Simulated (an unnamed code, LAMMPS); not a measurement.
## 42In2O3-58Na2O (mol %) with crystalline order left by the classical run (100 atoms) in motion

How do the atoms of 42In2O3-58Na2O (mol %) with crystalline order left by the classical run (100 atoms) move, and what local order do they keep?

Main program and level: unnamed code; Kohn-Sham DFT, PBEsol, PAW (set soft_2), plane waves.

Most raw output is cut from this account.

## (1) Starting point

The cell holds 100 atoms: 22 In, 30 Na and 48 O. Its edges and angles: a = 10.882 Å, b = 10.882 Å, c = 10.882 Å, α = 90.0°, β = 90.0°, γ = 90.0°. 100 atoms (22 Sc, 30 Na, 48 O) placed at random at 3.37 g/cm³, melted at 5000 K for 10 ps at fixed volume with the Morse and Coulomb pair potential with partial charges (Pedone, Malavasi, Menziani, Cormack and Segre, J. Phys. Chem. B 110, 11780 (2006)). Quenched from 5000 K to 300 K at 20 K/ps and fixed volume, held 10 ps at zero pressure, then minimised at fixed cell. Then Sc was replaced by In and the cell scaled by 1.021 (the potential has no terms for the new elements, so the cell is a start for a DFT relaxation).

What the set-up can't give: The quench rate of 20 K/ps is orders of magnitude faster than experiment, which tends to freeze in extra defects. The network of bonds at the start is that of the classical potential that made the cell. Sampling is at Γ alone, for a cell whose shortest periodic width is 11 Å.

## (2) Making the structure

A classical potential supplies the starting structure, since it reaches far longer times than DFT.

This step: classical MD, Morse and Coulomb pair potential with partial charges (Pedone, Malavasi, Menziani, Cormack and Segre, J. Phys. Chem. B 110, 11780 (2006)) (LAMMPS 22 Jul 2025 - Update 4).

Contents of in.lmp:

```
# melt-quench of Sc22Na30O48
units metal
atom_style charge
boundary p p p
region box block 0 10.6409 0 10.6409 0 10.6409
create_box 3 box
mass 1 44.9559   # Sc
mass 2 22.9898   # Na
mass 3 15.9990   # O
create_atoms 1 random 22 542872 NULL overlap 1.5 maxtry 2000
create_atoms 2 random 30 542879 NULL overlap 1.5 maxtry 2000
create_atoms 3 random 48 542886 NULL overlap 1.5 maxtry 2000
pair_style hybrid/overlay pedone 5.5 coul/long 8.0
pair_coeff * * coul/long
pair_coeff 1 3 pedone 0.000333 3.144445 3.200000 2.6   # Sc-O
pair_coeff 2 3 pedone 0.023363 1.763867 3.006315 5   # Na-O
pair_coeff 3 3 pedone 0.042395 1.379316 3.618701 22   # O-O
set type 1 charge 1.8
set type 2 charge 0.6
set type 3 charge -1.2
kspace_style pppm 1.0e-4
neigh_modify delay 0 every 1 check yes
thermo_style custom step time temp pe press density
thermo_modify norm yes
timestep 0.002
thermo 100
min_style cg
minimize 1e-4 1e-4 200 2000
reset_timestep 0
velocity all create 5000 542873 mom yes dist gaussian
fix lim all nve/limit 0.05
fix lan all langevin 5000 5000 0.2 542874 zero yes
thermo 500
run 1000 post no
# [... 10 lines left out ...]
thermo 1666
fix md all npt temp 300 300 0.2 iso 0 0 2
run 5000 post no
unfix md
thermo 100
min_style cg
minimize 0 1e-3 2000 20000
write_dump all custom glass.dump id type xs ys zs modify sort id
```

Run with:

```console
$ lmp -in in.lmp -log none -nocite
```

## (3) Single point at the start

The forces at the start show how far the geometry lies from a minimum of this functional.

Contents of input.yaml:

```yaml
crystal:
  lattice:
    - [10.88246, 0.0, 0.0]
    - [0.0, 10.88246, 0.0]
    - [0.0, 0.0, 10.88246]
  atoms:
    - { symbol: In, position: [0.30132, 0.31981, 0.08557] }
    - { symbol: In, position: [0.67138, 0.47242, 0.596] }
    - { symbol: In, position: [0.90629, 0.76488, 0.31855] }
    - { symbol: In, position: [0.37738, 0.3916, 0.79274] }
    - { symbol: In, position: [0.84847, 0.04694, 0.2223] }
    - { symbol: In, position: [0.00197, 0.26226, 0.52619] }
    - { symbol: In, position: [0.35397, 0.04402, 0.20426] }
    - { symbol: In, position: [0.21919, 0.52318, 0.29515] }
    - { symbol: In, position: [0.10422, 0.03854, 0.06101] }
    - { symbol: In, position: [0.40185, 0.76711, 0.32155] }
    - { symbol: In, position: [0.54004, 0.28653, 0.26575] }
    - { symbol: In, position: [0.1232, 0.72457, 0.49854] }
    - { symbol: In, position: [0.66482, 0.80154, 0.15764] }
    - { symbol: In, position: [0.72364, 0.52181, 0.28735] }
    - { symbol: In, position: [0.89102, 0.40461, 0.76832] }
    - { symbol: In, position: [0.7989, 0.04893, 0.88903] }
    - { symbol: In, position: [0.38676, 0.71696, 0.62645] }
    - { symbol: In, position: [0.5874, 0.00314, 0.37793] }
    - { symbol: In, position: [0.03237, 0.2855, 0.23927] }
    - { symbol: In, position: [0.18811, 0.17975, 0.73704] }
    - { symbol: In, position: [0.48438, 0.55424, 0.12811] }
    - { symbol: In, position: [0.24755, 0.89776, 0.8266] }
    - { symbol: Na, position: [0.60443, 0.29699, 0.93362] }
    - { symbol: Na, position: [0.64937, 0.7535, 0.47069] }
    - { symbol: Na, position: [0.18325, 0.46195, 0.59894] }
    - { symbol: Na, position: [0.93369, 0.80427, 0.00564] }
    - { symbol: Na, position: [0.97676, 0.54914, 0.13003] }
    - { symbol: Na, position: [0.95278, 0.50135, 0.44543] }
    - { symbol: Na, position: [0.94146, 0.69235, 0.80126] }
    - { symbol: Na, position: [0.526, 0.97452, 0.68802] }
    - { symbol: Na, position: [0.65242, 0.78625, 0.79694] }
    - { symbol: Na, position: [0.16944, 0.79074, 0.14809] }
    - { symbol: Na, position: [0.13081, 0.60576, 0.78424] }
    - { symbol: Na, position: [0.85095, 0.99614, 0.5434] }
    - { symbol: Na, position: [0.03907, 0.2884, 0.93757] }
    - { symbol: Na, position: [0.02996, 0.93703, 0.67688] }
    - { symbol: Na, position: [0.09158, 0.00125, 0.38063] }
    - { symbol: Na, position: [0.35158, 0.68488, 0.94866] }
    - { symbol: Na, position: [0.75934, 0.56935, 0.97682] }
    - { symbol: Na, position: [0.54736, 0.59039, 0.81986] }
    - { symbol: Na, position: [0.84698, 0.71853, 0.61349] }
    - { symbol: Na, position: [0.27019, 0.22571, 0.43961] }
    - { symbol: Na, position: [0.68576, 0.203, 0.69913] }
    - { symbol: Na, position: [0.47737, 0.18251, 0.59252] }
    - { symbol: Na, position: [0.42311, 0.45877, 0.50287] }
    - { symbol: Na, position: [0.29485, 0.98794, 0.52724] }
    - { symbol: Na, position: [0.8136, 0.32814, 0.06757] }
    - { symbol: Na, position: [0.16358, 0.55466, 0.983] }
    - { symbol: Na, position: [0.49515, 0.89807, 0.97018] }
    - { symbol: Na, position: [0.75275, 0.23963, 0.42734] }
    - { symbol: Na, position: [0.60373, 0.07663, 0.07533] }
    - { symbol: Na, position: [0.41131, 0.1141, 0.91127] }
    - { symbol: O, position: [0.68099, 0.14521, 0.25647] }
    - { symbol: O, position: [0.32278, 0.56383, 0.73361] }
    - { symbol: O, position: [0.03057, 0.60302, 0.61232] }
    - { symbol: O, position: [0.31249, 0.30222, 0.63531] }
    - { symbol: O, position: [0.26679, 0.90706, 0.31244] }
    - { symbol: O, position: [0.82322, 0.24222, 0.86049] }
    - { symbol: O, position: [0.7657, 0.55227, 0.75055] }
    - { symbol: O, position: [0.97889, 0.84674, 0.4766] }
    - { symbol: O, position: [0.50973, 0.91454, 0.21046] }
    - { symbol: O, position: [0.29762, 0.64272, 0.44903] }
    - { symbol: O, position: [0.5524, 0.62332, 0.59974] }
    - { symbol: O, position: [0.96343, 0.49672, 0.9207] }
    - { symbol: O, position: [0.32878, 0.04952, 0.73574] }
    - { symbol: O, position: [0.44225, 0.13586, 0.36039] }
    - { symbol: O, position: [0.10964, 0.11108, 0.5708] }
    - { symbol: O, position: [0.42674, 0.8078, 0.79546] }
    - { symbol: O, position: [0.55812, 0.37157, 0.7266] }
    - { symbol: O, position: [0.3812, 0.4099, 0.25155] }
    - { symbol: O, position: [0.87892, 0.40625, 0.25655] }
    - { symbol: O, position: [0.19581, 0.16564, 0.18343] }
    - { symbol: O, position: [0.13842, 0.76438, 0.92065] }
    - { symbol: O, position: [0.94254, 0.16006, 0.3655] }
    - { symbol: O, position: [0.81557, 0.67873, 0.16672] }
    - { symbol: O, position: [0.32279, 0.65136, 0.17893] }
    - { symbol: O, position: [0.14428, 0.41822, 0.14318] }
    - { symbol: O, position: [0.75208, 0.89717, 0.31712] }
    [... 16 atom lines left out ...]
    - { symbol: O, position: [0.61844, 0.40292, 0.41396] }
    - { symbol: O, position: [0.56707, 0.66069, 0.27279] }
    - { symbol: O, position: [0.09498, 0.04642, 0.86661] }
    - { symbol: O, position: [0.44693, 0.19675, 0.10861] }
    - { symbol: O, position: [0.80042, 0.63084, 0.4244] }
    - { symbol: O, position: [0.62849, 0.42457, 0.14499] }
kpoints:
  mp_grid: { grid: [1, 1, 1] }
hamiltonian:
  xc: pbesol
scf:
  occupations: { method: fermi_dirac, width: 0.05 }
output:
  forces: true
  stress: true
```

Run with:

```console
$ dft run input.yaml --threads 4 --pin off --max-ram 8192MiB --backend cpu --events-out ev --progress --plain --runs-dir out
```

Elapsed: 15 s, on 4 threads of Intel Xeon 6975P-C (Granite Rapids), shared host; peak memory 2.1 GiB.

The run gave:

| Item | Value |
| --- | --- |
| free energy | -192778.3313 eV |
| free energy per atom | -1927.7833 eV/atom |
| SCF cycles | 10 |
| pressure | 1.368 GPa |
| r.m.s. force component | 0.3567 eV/Å |
| longest force | 1.274 eV/Å |
| Fermi energy | 7.523 eV |

The r.m.s. force component of 0.36 eV/Å and the pressure of 1.4 GPa set the starting point.

Neighbours are counted within 3.09 Å (O-Na), 2.73 Å (O-In).

Length of the force by element and coordination:

```
element  coordination  atoms  mean length of the force (eV/Å)  spread  least   most
     In           all     22                            0.402   0.155  0.129  0.678
     In             4      1                            0.379       0  0.379  0.379
     In             5      6                            0.466   0.118  0.355   0.66
     In             6     15                            0.378   0.166  0.129  0.678
     Na           all     30                            0.563   0.248  0.211   1.10
     Na             5     19                            0.646   0.250  0.240   1.10
     Na             6      8                            0.399   0.160  0.211  0.677
     Na             7      3                            0.474   0.155  0.331  0.690
      O           all     48                            0.643   0.245  0.165   1.27
      O             5     11                            0.410   0.173  0.165  0.780
      O             6     27                            0.680   0.202  0.383   1.08
      O             7      9                            0.802   0.253  0.393   1.27
      O             8      1                            0.780       0  0.780  0.780
```

## (4) Dynamics started at 400 K

Without a thermostat the total energy must stay constant, which tests forces and time step. The time step is 1.0 fs.

Edit input.yaml of step 3 so:

```diff
@@ -16 +16,8 @@
   stress: true
+md:
+  timestep: 1.0
+  n_steps: 104
+  ensemble: nve
+  temperature: 400
+  initial_velocities: maxwell_boltzmann
+  seed: 9800
```

Wall time 14 min (4 threads); peak memory 2.3 GiB; 51 min of CPU time.

The program notes that the SCF threshold is loose for the stress and it switched symmetry off.

Rows from the run:

```
time (fs)  T (K)  potential (meV/atom)  conserved (meV/atom)
      0.0    400                   0.0                  0.00
      7.0    391                   1.2                  0.00
     14.0    331                   8.8                  0.01
     21.0    271                  16.6                  0.02
     28.0    246                  19.8                  0.02
     35.0    265                  17.3                  0.01
     42.0    302                  12.5                  0.01
     49.0    322                   9.9                  0.00
     55.0    311                  11.4                  0.01
     62.0    281                  15.3                  0.02
     69.0    284                  14.9                  0.02
     76.0    327                   9.3                  0.01
     83.0    355                   5.7                  0.00
     90.0    342                   7.5                  0.01
     97.0    315                  10.9                  0.02
    104.0    303                  12.4                  0.02
```

Mean square displacement from the first frame to the last: In 0.023 Å², Na 0.12 Å², O 0.045 Å².

Table of mean square displacement by time lag:

```
time lag (fs)  In (Å²)  Na (Å²)   O (Å²)
          1.0   5.9e-6   3.9e-5   4.7e-5
          3.0   5.3e-5   3.5e-4   4.2e-4
          5.0   1.5e-4   9.6e-4  0.00116
          7.0   2.8e-4  0.00186  0.00225
          9.0   4.7e-4  0.00306  0.00366
         11.0   6.9e-4  0.00453  0.00534
         13.0   9.5e-4  0.00625  0.00727
         15.0  0.00125  0.00823  0.00940
         18.0  0.00177   0.0116   0.0128
         20.0  0.00216   0.0141   0.0152
         22.0  0.00257   0.0168   0.0177
         24.0  0.00302   0.0196   0.0201
         26.0  0.00349   0.0225   0.0224
         28.0  0.00398   0.0256   0.0246
         30.0  0.00449   0.0288   0.0267
         32.0  0.00502   0.0320   0.0286
         35.0  0.00584   0.0369   0.0311
         37.0  0.00640   0.0401   0.0325
         39.0  0.00697   0.0434   0.0337
         41.0  0.00754   0.0467   0.0348
         43.0  0.00813   0.0499   0.0356
         45.0  0.00871   0.0531   0.0363
         47.0  0.00929   0.0563   0.0369
         49.0  0.00987   0.0593   0.0373
         52.0   0.0107   0.0638   0.0378
```

Over the second half of 104 fs the temperature averages 315 K with swings of 25 K r.m.s. The conserved energy stays within 0.020 meV/atom, peak to peak. From first frame to last Na has the largest mean square displacement, 0.12 Å² at the end; the farthest move is 0.85 Å. The mean temperature of 315 K lies well off the 400 K of the input: without a thermostat, part of the starting kinetic energy flows into potential energy (about half from a start near a minimum). The count of bonds goes from 288 in the first frame to 286 in the last, by one set of cutoffs: 7 pairs passed out of them and 5 came within. The run spans 0.10 ps, too short for its means to be equilibrium values.

## (5) Local order late in the run

The g(r) is a mean over the second half; what follows it is taken at the last frame.

Bonds before and after, by the cutoffs listed below:

```
pair  bonds before  bonds after  mean before (Å)  mean after (Å)  spread before (Å)  spread after (Å)
O-Na           164          162            2.496           2.432              0.201             0.225
O-In           124          124            2.182           2.224              0.076             0.126
```

Density 5.13 g/cm³, 12.89 Å³ an atom.

Mean of 15 frames. g(r), total and by pair (bins of 0.2 Å):

```
r (Å)  total   O-O  O-Na  O-In  Na-Na  Na-In  In-In
 1.90   0.01  0.00  0.00  0.05   0.00   0.00   0.00
 2.10   1.99  0.00  1.53  7.34   0.00   0.00   0.00
 2.30   2.09  0.00  4.11  4.29   0.05   0.00   0.00
 2.50   0.95  0.00  2.50  0.68   0.97   0.00   0.00
 2.70   0.55  0.29  1.13  0.08   1.12   0.27   0.00
 2.90   0.97  1.92  0.40  0.07   2.00   1.60   0.11
 3.10   1.48  3.16  0.27  0.11   1.88   2.99   1.77
 3.30   1.58  2.63  0.30  0.11   1.98   3.42   4.73
 3.50   0.86  1.36  0.39  0.12   0.74   1.86   1.98
 3.70   0.72  0.73  0.89  0.47   0.65   0.80   0.61
 3.90   0.78  0.33  1.10  1.11   0.78   0.54   0.22
 4.10   0.85  0.66  0.97  1.24   0.54   0.61   0.50
 4.30   0.86  1.04  0.76  0.82   0.81   0.93   0.79
 4.50   0.79  0.82  0.72  0.74   1.16   0.57   1.17
 4.70   0.96  0.56  1.33  1.36   0.96   0.50   0.24
 4.90   1.27  0.47  1.98  2.14   0.61   0.52   0.29
 5.10   1.22  0.53  1.58  2.23   0.58   0.81   0.36
 5.30   1.19  1.15  1.34  1.40   0.86   0.99   0.87
```

Bonds by pair of elements; cutoffs follow the first minimum of g(r), held within bounds set by covalent radii, and pairs that aren't listed don't count as bonded:

```
pair A-B  cutoff (Å)  bonds  mean length (Å)  spread (Å)  shortest (Å)  B about A  A about B
    O-Na        3.09    162             2.43       0.225          2.07       3.38        5.4
    O-In        2.73    124             2.22       0.126          2.02       2.58       5.64
```

How many atoms have how many bonded neighbours:

```
element  mean  4   5   6  7  8
     In  5.64  1   6  15  0  0
     Na   5.4  1  18   9  2  0
      O  5.96  0  11  29  7  1
```

Bond angles, per cent of each kind in bins of 5°:

```
angle (°)  In-O-Na  O-Na-O  O-In-O  Na-O-Na  In-O-In
    50–55      0.0     0.0     0.0      0.4      0.0
    55–60      0.0     0.0     0.0      3.1      0.0
    60–65      0.0     0.6     0.0      6.1      0.0
    65–70      1.1     1.7     0.0      4.4      0.0
    70–75      4.0     4.7     0.7      9.6      0.0
    75–80      5.9     7.7     4.8     10.0      0.0
    80–85     11.4    15.2    13.1     11.4      1.7
    85–90     15.4    12.7    21.6      8.3      8.7
    90–95     19.7     8.5    15.5      4.8     29.6
   95–100     11.2     9.9    13.4      3.5     23.5
  100–105      5.6     4.4     6.5      3.1      7.0
  105–110      2.4     4.4     2.4      3.9      4.3
  110–115      1.1     3.6     1.0      1.8      0.0
  115–120      1.6     1.7     0.3      2.2      1.7
  120–125      1.3     2.2     0.3      3.1      0.0
  125–130      0.5     2.5     0.3      2.2      0.0
  130–135      0.8     1.4     0.7      2.2      1.7
  135–140      0.8     1.9     0.0      3.1      1.7
  140–145      1.3     1.7     0.3      2.6      0.9
  145–150      0.8     1.9     0.3      0.9      0.0
  150–155      2.1     1.9     0.7      0.9      0.9
  155–160      1.9     3.3     1.0      1.8      1.7
  160–165      2.4     2.2     2.4      3.1      7.0
  165–170      3.5     2.5     4.5      3.1      3.5
  170–175      4.0     2.8     6.9      3.5      5.2
  175–180      1.3     0.8     3.1      1.3      0.9
```

Bond angles (no mean is given where the spread exceeds 20°):

```
  angle  count  mean (°)  spread (°)
In-O-Na    376         -           -
 O-Na-O    363         -           -
 O-In-O    291         -           -
Na-O-Na    229         -           -
In-O-In    115         -           -
```

Bond length by coordination (bonds to H left out):

```
element  coordination  atoms  mean bond length (Å)
     In             4      1                  2.15
     In             5      6                  2.18
     In             6     15                  2.24
     Na             4      1                  2.32
     Na             5     18                  2.40
     Na             6      9                  2.46
     Na             7      2                  2.57
      O             5     11                  2.26
      O             6     29                  2.34
      O             7      7                  2.41
      O             8      1                  2.50
```

For some of the pairs, g(r) has its first main peak near 3.1 Å (O-O), 2.3 Å (O-Na), 2.2 Å (O-In), 3.3 Å (Na-In) and 3.3 Å (In-In). Counting bonds as in the table, 68 % of In atoms have 6, 60 % of Na atoms have 5 and 60 % of O atoms have 6 bonded neighbours.

[end of part 1 of 2]

[Logs are printed without paths, hosts, clocks, repeated set-up lines and the standing remarks that a program may print on its own settings, such as how far it seeks lower states.]

[Hosts, paths, dates, database ids (printed as entryN), source tags and the programs' standing remarks are cut or masked in the printed files.]
